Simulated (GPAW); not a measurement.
# CdPS3 (R3): the S K absorption edge

Wanted: the S K-edge spectrum of CdPS3 (R3), site by site, with its photon-energy scale.

Calculated with GPAW 26.7.0; X-ray absorption from dipole matrix elements to empty bands, plane-wave PAW LDA.

Report form: the programs' logs are mostly left out.

## 1. Set-up

The structure is trigonal, space group R3 (No. 146). The conventional cell has a = 6.224 Å, b = 6.224 Å, c = 19.490 Å, α = 90.00°, β = 90.00°, γ = 120.00°. Cd has 6 S at 2.71 to 2.75 Å nearest. Cd has 6 S at 2.71 to 2.73 Å nearest. Nearest to S lie 1 P at 2.02 Å and 2 Cd at 2.71 to 2.75 Å. Nearest to S lie 1 P at 2.05 Å and 2 Cd at 2.71 to 2.73 Å. P has 3 S at 2.02 Å and 1 P at 2.23 Å nearest. Nearest to P lie 3 S at 2.05 Å and 1 P at 2.23 Å. Farther neighbours and most contacts between anions are not listed.

Structure file:

```cif
data_structure
_symmetry_space_group_name_H-M 'P 1'
_symmetry_Int_Tables_number 1
_cell_length_a 7.4242
_cell_length_b 7.4242
_cell_length_c 7.4242
_cell_angle_alpha 49.564
_cell_angle_beta 49.564
_cell_angle_gamma 49.564
_cell_volume 217.95
loop_
_atom_site_label
_atom_site_type_symbol
_atom_site_fract_x
_atom_site_fract_y
_atom_site_fract_z
_atom_site_occupancy
Cd1 Cd 0.67131 0.67131 0.67131 1
Cd2 Cd 0.32910 0.32910 0.32910 1
S3 S 0.60610 0.90490 0.23030 1
S4 S 0.90490 0.23030 0.60610 1
S5 S 0.23030 0.60610 0.90490 1
S6 S 0.39650 0.09870 0.76510 1
S7 S 0.09870 0.76510 0.39650 1
S8 S 0.76510 0.39650 0.09870 1
P9 P 0.94237 0.94237 0.94237 1
P10 P 0.05667 0.05667 0.05667 1
```

## 2. The field without a hole

The ground state comes first: it tells whether the system has a gap, which decides how the excited electron is treated.

scf.py reads:

```python
import numpy as np
from ase import Atoms
from ase.parallel import parprint, paropen
from gpaw import GPAW, PW, FermiDirac, Mixer, MixerDif, setup_paths
from gpaw.test import gen
setup_paths.insert(0, '.')
gen('S', name='nch1s', xcname='LDA', corehole=(1, 0, 0), write_xml=True)
from gpaw.mpi import world
world.barrier()

atoms = Atoms('Cd2S6P2',
    cell=[[3.112, 1.79671404, 6.49666667],
     [-3.112, 1.79671404, 6.49666667],
     [0, -3.59342808, 6.49666667]],
    scaled_positions=[[0.67131333, 0.67131333, 0.67131333],
     [0.3291, 0.3291, 0.3291],
     [0.6061, 0.9049, 0.2303],
     [0.9049, 0.2303, 0.6061],
     [0.2303, 0.6061, 0.9049],
     [0.3965, 0.0987, 0.7651],
     [0.0987, 0.7651, 0.3965],
     [0.7651, 0.3965, 0.0987],
     [0.94236667, 0.94236667, 0.94236667],
     [0.05666667, 0.05666667, 0.05666667]],
    pbc=True)
atoms.calc = calc = GPAW(legacy_gpaw=True, mode=PW(430, force_complex_dtype=True), xc='LDA', setups={2: 'nch1s'},
    kpts={'size': (3, 3, 3), 'gamma': True}, occupations=FermiDirac(0.05),
    charge=0, mixer=Mixer(0.1, 5, 50), maxiter=150,
    convergence={'density': 0.0001, 'eigenstates': 1e-6}, txt='scf.txt')
energy = atoms.get_potential_energy() + calc.get_reference_energy()
ef = calc.get_fermi_level()
out = dict(energy=energy, fermi=ef, forces=atoms.get_forces().tolist())
parprint(f'all-electron energy {energy:.4f} eV, Fermi level {ef:.4f} eV')
ev = np.array([[calc.get_eigenvalues(k, s) for k in range(len(calc.get_ibz_k_points()))] for s in range(calc.get_number_of_spins())])
out['homo'], out['lumo'], out['counts'] = ev[ev < ef].max(), ev[ev > ef].min(), sorted(set((ev < ef).sum((0, 2)).tolist()))
out['filled'] = (ev[:, 0] < ef).sum(1).tolist()
import json
with paropen('out.json', 'w') as f:
    json.dump(out, f)
```

On the command line:

```
OMP_NUM_THREADS=1 mpirun -n 4 gpaw python scf.py
```

Elapsed: 20 s, on 4 MPI ranks of Intel Xeon Platinum 8488C (Sapphire Rapids), shared host; peak memory 0.27 GiB; 78 s of CPU time.

The mesh shows a gap of 1.59 eV, so the hole is first treated in a charged cell, without the excited electron.

## 3. Spectrum without a core hole, S atom 3

This cheap baseline ignores the attraction of the hole: it shows the absorber's empty states as they are in the ground state. The data set with a hole of occupation 0 only carries the core orbital.

The absorber has 1 P at 2.02 Å (terminal, site symmetry 1).

xas.py reads:

```python
import numpy as np
from ase import Atoms
from ase.parallel import parprint, paropen
from gpaw import GPAW, PW, FermiDirac, Mixer, MixerDif, setup_paths
from gpaw.test import gen
setup_paths.insert(0, '.')
gen('S', name='nch1s', xcname='LDA', corehole=(1, 0, 0), write_xml=True)
from gpaw.mpi import world
world.barrier()

atoms = Atoms('Cd2S6P2',
    cell=[[3.112, 1.79671404, 6.49666667],
     [-3.112, 1.79671404, 6.49666667],
     [0, -3.59342808, 6.49666667]],
    scaled_positions=[[0.67131333, 0.67131333, 0.67131333],
     [0.3291, 0.3291, 0.3291],
     [0.6061, 0.9049, 0.2303],
     [0.9049, 0.2303, 0.6061],
     [0.2303, 0.6061, 0.9049],
     [0.3965, 0.0987, 0.7651],
     [0.0987, 0.7651, 0.3965],
     [0.7651, 0.3965, 0.0987],
     [0.94236667, 0.94236667, 0.94236667],
     [0.05666667, 0.05666667, 0.05666667]],
    pbc=True)
atoms.calc = calc = GPAW(legacy_gpaw=True, mode=PW(430, force_complex_dtype=True), xc='LDA', setups={2: 'nch1s'},
    kpts={'size': (3, 3, 3), 'gamma': True}, occupations=FermiDirac(0.02),
    charge=0, mixer=Mixer(0.1, 5, 50), maxiter=150,
    convergence={'density': 0.0001, 'eigenstates': 1e-6}, txt='scf.txt')
energy = atoms.get_potential_energy() + calc.get_reference_energy()
ef = calc.get_fermi_level()
out = dict(energy=energy, fermi=ef, forces=atoms.get_forces().tolist())
parprint(f'all-electron energy {energy:.4f} eV, Fermi level {ef:.4f} eV')
ev = np.array([[calc.get_eigenvalues(k, s) for k in range(len(calc.get_ibz_k_points()))] for s in range(calc.get_number_of_spins())])
out['homo'], out['lumo'], out['counts'] = ev[ev < ef].max(), ev[ev > ef].min(), sorted(set((ev < ef).sum((0, 2)).tolist()))
out['filled'] = (ev[:, 0] < ef).sum(1).tolist()

from ase.units import Ha
from gpaw.xas import dipole_matrix_elements
nb = int(calc.get_number_of_electrons() / 2) + 132
top, nb = nb, nb + 8 + nb // 12
nscf = calc.fixed_density(kpts={'size': (3, 3, 3), 'gamma': True}, nbands=nb,
    convergence={'bands': top, 'eigenstates': 5e-3}, maxiter=60, txt='nscf.txt')
cell = atoms.cell.array
ops = [cell.T @ U.T @ np.linalg.inv(cell.T) for U in nscf.wfs.kd.symmetry.op_scc]
filled = [35]  # bands filled in the ground state, by spin
E = np.arange(-25, 34, 0.1)
fwhm = np.interp(E, [4, 25], [0.9, 3.5])
Y, X, zero, highest = 0, 0, 1e9, 1e9
for spin in range(nscf.get_number_of_spins()):
    wfs = nscf.wfs
    mine = wfs.bd.get_slice()  # this rank's bands
    A = dipole_matrix_elements(wfs.setups[2])
    eps = np.zeros((wfs.kd.nibzkpts, nb))
    d = np.zeros((3, A.shape[1], wfs.kd.nibzkpts, nb), complex)
    for kpt in wfs.kpt_u:
        if kpt.s == spin and 2 in kpt.P_ani:
            eps[kpt.k, mine] = kpt.eps_n * Ha
            d[:, :, kpt.k, mine] = (kpt.weight * wfs.nspins / 2) ** 0.5 * np.inner(A, kpt.P_ani[2])
    world.sum(eps)
    world.sum(d)
    T = np.einsum('amkn,bmkn->abkn', d, d.conj()).real
    T = sum(np.einsum('ai,ijkn,bj->abkn', R, T, R) for R in ops) / len(ops)
    empty = np.ones_like(eps, bool) & (np.arange(nb) >= filled[spin])
    zero, highest = min(zero, eps[empty].min()), min(highest, eps[:, top - 1].min())
    lines = [(eps, T, empty)] if spin == 0 else lines + [(eps, T, empty)]
for eps, T, empty in lines:
    f = np.einsum('aakn->akn', T).reshape(3, -1)
    x = eps.ravel() - zero
    w = np.interp(x, E, fwhm) / 2.35482
    g = np.exp(-0.5 * ((E[:, None] - x) / w) ** 2) / (w * (2 * np.pi) ** 0.5)
    Y = Y + (f * empty.ravel()) @ g.T
    X = X + (f * ~empty.ravel()) @ g.T
out.update(E=E.round(2).tolist(), xas=Y.tolist(), xes=X.tolist(), zero=zero, valid=highest - zero, nk=len(eps), nb=nb)
for i in range(0, len(E), 10):
    parprint(f'{E[i]:7.2f}', *(f'{v:10.3e}' for v in Y[:, i]))
import json
with paropen('out.json', 'w') as f:
    json.dump(out, f)
```

On the command line:

```
OMP_NUM_THREADS=1 mpirun -n 4 gpaw python xas.py
```

Run time: 58 s. Hardware: 4 MPI ranks; peak memory 0.4 GiB; 3.9 min of CPU time.

The S K spectrum, S atom 3, no core hole (energy from the lowest empty level; intensity scaled to a mean of 1 over the first 20 eV; polarised curves are means over the symmetry-equivalent atoms):

```tsv
E (eV)	isotropic	ε ⊥ c	ε ∥ c
-2.0	0.00	0.00	0.00
-1.0	0.00	0.00	0.00
0.0	0.04	0.02	0.07
1.0	1.20	1.36	0.90
2.0	2.38	2.39	2.36
3.0	1.20	1.25	1.09
4.0	1.08	1.21	0.83
5.0	1.01	1.10	0.83
6.0	0.73	0.74	0.70
7.0	1.16	1.24	1.02
8.0	1.15	1.16	1.13
9.0	1.20	1.28	1.05
10.0	1.03	1.05	0.99
11.0	0.88	0.84	0.96
12.0	0.69	0.64	0.78
13.0	0.66	0.63	0.73
14.0	0.76	0.74	0.79
15.0	0.82	0.81	0.83
16.0	0.83	0.83	0.84
17.0	0.81	0.83	0.79
18.0	0.84	0.87	0.79
19.0	0.91	0.96	0.82
20.0	0.94	1.00	0.82
21.0	0.90	0.95	0.78
22.0	0.84	0.88	0.74
23.0	0.81	0.85	0.74
24.0	0.82	0.84	0.77
25.0	0.83	0.84	0.82
26.0	0.85	0.84	0.87
27.0	0.86	0.84	0.91
28.0	0.86	0.84	0.91
29.0	0.85	0.83	0.88
30.0	0.84	0.84	0.86
31.0	0.86	0.85	0.87
```

Main maxima below 24 eV (height): 1.8 eV (2.44), 3.5 eV (1.29), 7.3 eV (1.20), 8.8 eV (1.21) and 19.9 eV (0.94). A K edge sees empty p states on the absorber.

The same matrix elements for filled bands give the S K emission of S atom 3 (ground-state approximation; energy from the lowest empty level, largest value 1):

```tsv
E (eV)	emission
-24.00	0.00
-23.25	0.00
-22.50	0.00
-21.75	0.00
-21.00	0.00
-20.25	0.00
-19.50	0.00
-18.75	0.00
-18.00	0.00
-17.25	0.02
-16.50	0.01
-15.75	0.01
-15.00	0.00
-14.25	0.02
-13.50	0.01
-12.75	0.00
-12.00	0.00
-11.25	0.01
-10.50	0.03
-9.75	0.07
-9.00	0.07
-8.25	0.07
-7.50	0.13
-6.75	0.44
-6.00	0.33
-5.25	0.23
-4.50	0.55
-3.75	0.89
-3.00	0.94
-2.25	0.94
-1.50	0.29
-0.75	0.01
0.00	0.00
0.75	0.00
1.50	0.00
2.25	0.00
3.00	0.00
```

Emission maxima: -6.6 eV (0.48) and -2.6 eV (1.00).

## 4. Spectrum without a core hole, S atom 6

The absorber has 1 P at 2.05 Å (terminal, site symmetry 1).

xas.py: that of step 3 with these lines changed.

```diff
@@ -25,3 +25,3 @@
     pbc=True)
-atoms.calc = calc = GPAW(legacy_gpaw=True, mode=PW(430, force_complex_dtype=True), xc='LDA', setups={2: 'nch1s'},
+atoms.calc = calc = GPAW(legacy_gpaw=True, mode=PW(430, force_complex_dtype=True), xc='LDA', setups={5: 'nch1s'},
     kpts={'size': (3, 3, 3), 'gamma': True}, occupations=FermiDirac(0.02),
@@ -52,3 +52,3 @@
     mine = wfs.bd.get_slice()  # this rank's bands
-    A = dipole_matrix_elements(wfs.setups[2])
+    A = dipole_matrix_elements(wfs.setups[5])
     eps = np.zeros((wfs.kd.nibzkpts, nb))
@@ -56,5 +56,5 @@
     for kpt in wfs.kpt_u:
-        if kpt.s == spin and 2 in kpt.P_ani:
+        if kpt.s == spin and 5 in kpt.P_ani:
             eps[kpt.k, mine] = kpt.eps_n * Ha
-            d[:, :, kpt.k, mine] = (kpt.weight * wfs.nspins / 2) ** 0.5 * np.inner(A, kpt.P_ani[2])
+            d[:, :, kpt.k, mine] = (kpt.weight * wfs.nspins / 2) ** 0.5 * np.inner(A, kpt.P_ani[5])
     world.sum(eps)
```

The job ended after 58 s (4 MPI ranks; peak memory 0.4 GiB; 3.8 min of CPU time).

The S K spectrum, S atom 6, no core hole (energy from the lowest empty level; intensity scaled to a mean of 1 over the first 20 eV; polarised curves are means over the symmetry-equivalent atoms):

```tsv
E (eV)	isotropic	ε ⊥ c	ε ∥ c
-2.0	0.00	0.00	0.00
-1.4	0.00	0.00	0.00
-0.8	0.00	0.00	0.00
-0.2	0.03	0.01	0.05
0.4	0.22	0.22	0.22
1.0	1.43	1.65	0.97
1.6	2.49	2.78	1.91
2.2	2.22	2.17	2.32
2.8	1.32	1.29	1.40
3.4	1.20	1.38	0.82
4.0	1.02	1.10	0.87
4.6	0.99	0.99	1.00
5.2	0.94	1.06	0.70
5.8	0.76	0.80	0.67
6.4	0.84	0.86	0.81
7.0	1.16	1.22	1.02
7.6	1.16	1.18	1.13
8.2	1.14	1.15	1.11
8.8	1.18	1.24	1.06
9.4	1.13	1.19	1.00
10.0	1.03	1.05	0.97
10.6	0.94	0.92	0.97
11.2	0.83	0.79	0.91
11.8	0.71	0.67	0.80
12.4	0.65	0.61	0.72
13.0	0.66	0.62	0.73
13.6	0.71	0.69	0.77
14.2	0.77	0.75	0.80
14.8	0.80	0.80	0.82
15.4	0.82	0.82	0.84
16.0	0.83	0.82	0.83
16.6	0.81	0.82	0.80
17.2	0.81	0.83	0.77
17.8	0.83	0.86	0.77
18.4	0.86	0.90	0.79
19.0	0.90	0.95	0.81
19.6	0.92	0.98	0.81
20.2	0.92	0.98	0.80
20.8	0.89	0.95	0.78
21.4	0.86	0.91	0.75
22.0	0.82	0.87	0.73
22.6	0.81	0.85	0.72
23.2	0.80	0.84	0.73
23.8	0.81	0.84	0.75
24.4	0.81	0.83	0.77
25.0	0.82	0.83	0.81
25.6	0.83	0.82	0.84
26.2	0.84	0.82	0.88
26.8	0.85	0.82	0.91
27.4	0.85	0.81	0.92
28.0	0.84	0.81	0.92
28.6	0.83	0.80	0.90
29.2	0.83	0.80	0.88
29.8	0.82	0.80	0.87
30.4	0.83	0.81	0.87
31.0	0.84	0.83	0.87
```

Main maxima below 24 eV (height): 1.7 eV (2.51), 7.3 eV (1.19), 8.8 eV (1.18) and 19.8 eV (0.92). 

The same matrix elements for filled bands give the S K emission of S atom 6 (ground-state approximation; energy from the lowest empty level, largest value 1):

```tsv
E (eV)	emission
-24.00	0.00
-23.25	0.00
-22.50	0.00
-21.75	0.00
-21.00	0.00
-20.25	0.00
-19.50	0.00
-18.75	0.00
-18.00	0.00
-17.25	0.01
-16.50	0.01
-15.75	0.02
-15.00	0.00
-14.25	0.02
-13.50	0.01
-12.75	0.00
-12.00	0.00
-11.25	0.01
-10.50	0.02
-9.75	0.06
-9.00	0.07
-8.25	0.06
-7.50	0.11
-6.75	0.38
-6.00	0.36
-5.25	0.23
-4.50	0.52
-3.75	0.84
-3.00	0.92
-2.25	0.96
-1.50	0.30
-0.75	0.01
0.00	0.00
0.75	0.00
1.50	0.00
2.25	0.00
3.00	0.00
```

Emission maxima: -6.4 eV (0.46) and -2.4 eV (1.00).

## 5. Reference energy of the cell

The photon energy needs a difference of total energies, so the cell and mesh of the coming hole run are first run without a hole.

This run holds the same structure in another cell (a 7.424 → 6.224 Å, b 7.424 → 6.224 Å, α 49.6 → 114.8°, β 49.6 → 114.8°, γ 49.6 → 60.0°).

scf.py: that of step 2 with these lines changed.

```diff
@@ -11,18 +11,18 @@
 atoms = Atoms('Cd2S6P2',
-    cell=[[3.112, 1.79671404, 6.49666667],
-     [-3.112, 1.79671404, 6.49666667],
+    cell=[[3.112, 5.39014211, 0],
+     [-3.112, 5.39014211, 0],
      [0, -3.59342808, 6.49666667]],
-    scaled_positions=[[0.67131333, 0.67131333, 0.67131333],
-     [0.3291, 0.3291, 0.3291],
-     [0.6061, 0.9049, 0.2303],
-     [0.9049, 0.2303, 0.6061],
-     [0.2303, 0.6061, 0.9049],
-     [0.3965, 0.0987, 0.7651],
-     [0.0987, 0.7651, 0.3965],
-     [0.7651, 0.3965, 0.0987],
-     [0.94236667, 0.94236667, 0.94236667],
-     [0.05666667, 0.05666667, 0.05666667]],
+    scaled_positions=[[0.67131333, 0.67131333, 0.01394],
+     [0.3291, 0.3291, 0.9873],
+     [0.6061, 0.9049, 0.7413],
+     [0.9049, 0.2303, 0.7413],
+     [0.2303, 0.6061, 0.7413],
+     [0.3965, 0.0987, 0.2603],
+     [0.0987, 0.7651, 0.2603],
+     [0.7651, 0.3965, 0.2603],
+     [0.94236667, 0.94236667, 0.8271],
+     [0.05666667, 0.05666667, 0.17]],
     pbc=True)
 atoms.calc = calc = GPAW(legacy_gpaw=True, mode=PW(430, force_complex_dtype=True), xc='LDA', setups={2: 'nch1s'},
-    kpts={'size': (3, 3, 3), 'gamma': True}, occupations=FermiDirac(0.05),
+    kpts={'size': (3, 3, 3), 'gamma': True}, occupations=FermiDirac(0.02),
     charge=0, mixer=Mixer(0.1, 5, 50), maxiter=150,
```

On the command line:

```
OMP_NUM_THREADS=1 mpirun -n 4 gpaw python scf.py
```

Wall time 17 s (4 MPI ranks); peak memory 0.25 GiB.

Reference energy: -387611.933 eV with the cores included.

## 6. Spectrum with FCH, S atom 3

The holes are 6.2 Å apart. In GPAW the data set carries the hole's charge, so charge=0 means a charged cell and charge=-1 a neutral one. The excited electron is left out and a uniform background balances the charge. After the field has converged, empty bands are computed with the density fixed and the dipole matrix elements are summed.

xas.py: that of step 4 with these lines changed.

```diff
@@ -6,3 +6,3 @@
 setup_paths.insert(0, '.')
-gen('S', name='nch1s', xcname='LDA', corehole=(1, 0, 0), write_xml=True)
+gen('S', name='fch1s', xcname='LDA', corehole=(1, 0, 1), write_xml=True)
 from gpaw.mpi import world
@@ -11,17 +11,17 @@
 atoms = Atoms('Cd2S6P2',
-    cell=[[3.112, 1.79671404, 6.49666667],
-     [-3.112, 1.79671404, 6.49666667],
+    cell=[[3.112, 5.39014211, 0],
+     [-3.112, 5.39014211, 0],
      [0, -3.59342808, 6.49666667]],
-    scaled_positions=[[0.67131333, 0.67131333, 0.67131333],
-     [0.3291, 0.3291, 0.3291],
-     [0.6061, 0.9049, 0.2303],
-     [0.9049, 0.2303, 0.6061],
-     [0.2303, 0.6061, 0.9049],
-     [0.3965, 0.0987, 0.7651],
-     [0.0987, 0.7651, 0.3965],
-     [0.7651, 0.3965, 0.0987],
-     [0.94236667, 0.94236667, 0.94236667],
-     [0.05666667, 0.05666667, 0.05666667]],
+    scaled_positions=[[0.67131333, 0.67131333, 0.01394],
+     [0.3291, 0.3291, 0.9873],
+     [0.6061, 0.9049, 0.7413],
+     [0.9049, 0.2303, 0.7413],
+     [0.2303, 0.6061, 0.7413],
+     [0.3965, 0.0987, 0.2603],
+     [0.0987, 0.7651, 0.2603],
+     [0.7651, 0.3965, 0.2603],
+     [0.94236667, 0.94236667, 0.8271],
+     [0.05666667, 0.05666667, 0.17]],
     pbc=True)
-atoms.calc = calc = GPAW(legacy_gpaw=True, mode=PW(430, force_complex_dtype=True), xc='LDA', setups={5: 'nch1s'},
+atoms.calc = calc = GPAW(legacy_gpaw=True, mode=PW(430, force_complex_dtype=True), xc='LDA', setups={2: 'fch1s'},
     kpts={'size': (3, 3, 3), 'gamma': True}, occupations=FermiDirac(0.02),
@@ -46,3 +46,3 @@
 filled = [35]  # bands filled in the ground state, by spin
-E = np.arange(-25, 34, 0.1)
+E = np.arange(-6, 34, 0.1)
 fwhm = np.interp(E, [4, 25], [0.9, 3.5])
@@ -52,3 +52,3 @@
     mine = wfs.bd.get_slice()  # this rank's bands
-    A = dipole_matrix_elements(wfs.setups[5])
+    A = dipole_matrix_elements(wfs.setups[2])
     eps = np.zeros((wfs.kd.nibzkpts, nb))
@@ -56,5 +56,5 @@
     for kpt in wfs.kpt_u:
-        if kpt.s == spin and 5 in kpt.P_ani:
+        if kpt.s == spin and 2 in kpt.P_ani:
             eps[kpt.k, mine] = kpt.eps_n * Ha
-            d[:, :, kpt.k, mine] = (kpt.weight * wfs.nspins / 2) ** 0.5 * np.inner(A, kpt.P_ani[5])
+            d[:, :, kpt.k, mine] = (kpt.weight * wfs.nspins / 2) ** 0.5 * np.inner(A, kpt.P_ani[2])
     world.sum(eps)
```

On the command line:

```
OMP_NUM_THREADS=1 mpirun -n 4 gpaw python xas.py
```

Wall time 51 s (4 MPI ranks); peak memory 0.37 GiB.

The S K spectrum, S atom 3, full core hole (charged cell) (energy from the lowest empty level; intensity scaled to a mean of 1 over the first 20 eV; polarised curves are means over the symmetry-equivalent atoms):

```tsv
E (eV)	isotropic	ε ⊥ c	ε ∥ c
-2.0	0.00	0.00	0.00
-1.0	0.00	0.00	0.00
0.0	0.37	0.43	0.25
1.0	2.77	3.57	1.16
2.0	1.53	1.39	1.80
3.0	0.98	0.99	0.95
4.0	0.85	1.01	0.54
5.0	0.83	0.87	0.75
6.0	0.69	0.73	0.60
7.0	1.07	1.12	0.97
8.0	1.14	1.11	1.20
9.0	1.10	1.15	1.01
10.0	0.94	0.96	0.91
11.0	0.79	0.75	0.86
12.0	0.64	0.58	0.76
13.0	0.65	0.62	0.72
14.0	0.78	0.77	0.79
15.0	0.85	0.86	0.83
16.0	0.89	0.90	0.86
17.0	0.88	0.91	0.83
18.0	0.91	0.95	0.83
19.0	0.97	1.03	0.86
20.0	0.97	1.03	0.85
21.0	0.92	0.96	0.84
22.0	0.87	0.90	0.81
23.0	0.86	0.89	0.81
24.0	0.87	0.89	0.84
25.0	0.88	0.87	0.89
26.0	0.89	0.85	0.95
27.0	0.89	0.85	0.98
28.0	0.89	0.85	0.97
29.0	0.88	0.85	0.93
30.0	0.88	0.86	0.91
31.0	0.89	0.87	0.92
```

Main maxima below 24 eV (height): 1.0 eV (2.77), 3.8 eV (0.89), 5.0 eV (0.83), 7.5 eV (1.17) and 19.5 eV (0.98). 

The hole costs E(hole) − E(ground) = 2468.83 eV, and the lowest empty level of the hole cell on the spectrum's mesh lies at 5.21 eV, which puts the zero at 2474.04 eV. One term is added: -16.82 eV, since the hole is spin-paired here and a spin-polarised one costs that much less in the free atom (computed apart). The photon energy is then 2457.22 eV. The functional and the charged cell's background leave an error in such absolute values: in the free atom LDA prices this hole 9.1 eV below PBE (computed apart), and PBE is itself good to a few eV.

[end of part 1 of 2]

[Logs are printed without paths, hosts, clocks, repeated set-up lines and the standing remarks that a program may print on its own settings, such as how far it seeks lower states.]

[Hosts, paths, dates, database ids (printed as entryN), source tags and the programs' standing remarks are cut or masked in the printed files.]

[Lists of maxima count a maximum above −3 eV only where it reaches 4 % of the highest in the window and stands out from its surroundings by 2 % of it (1.5 % where it reaches 55 %); shoulders and weaker maxima are passed over, and of the rest the first, up to two pre-edge ones and the few strongest are named.]
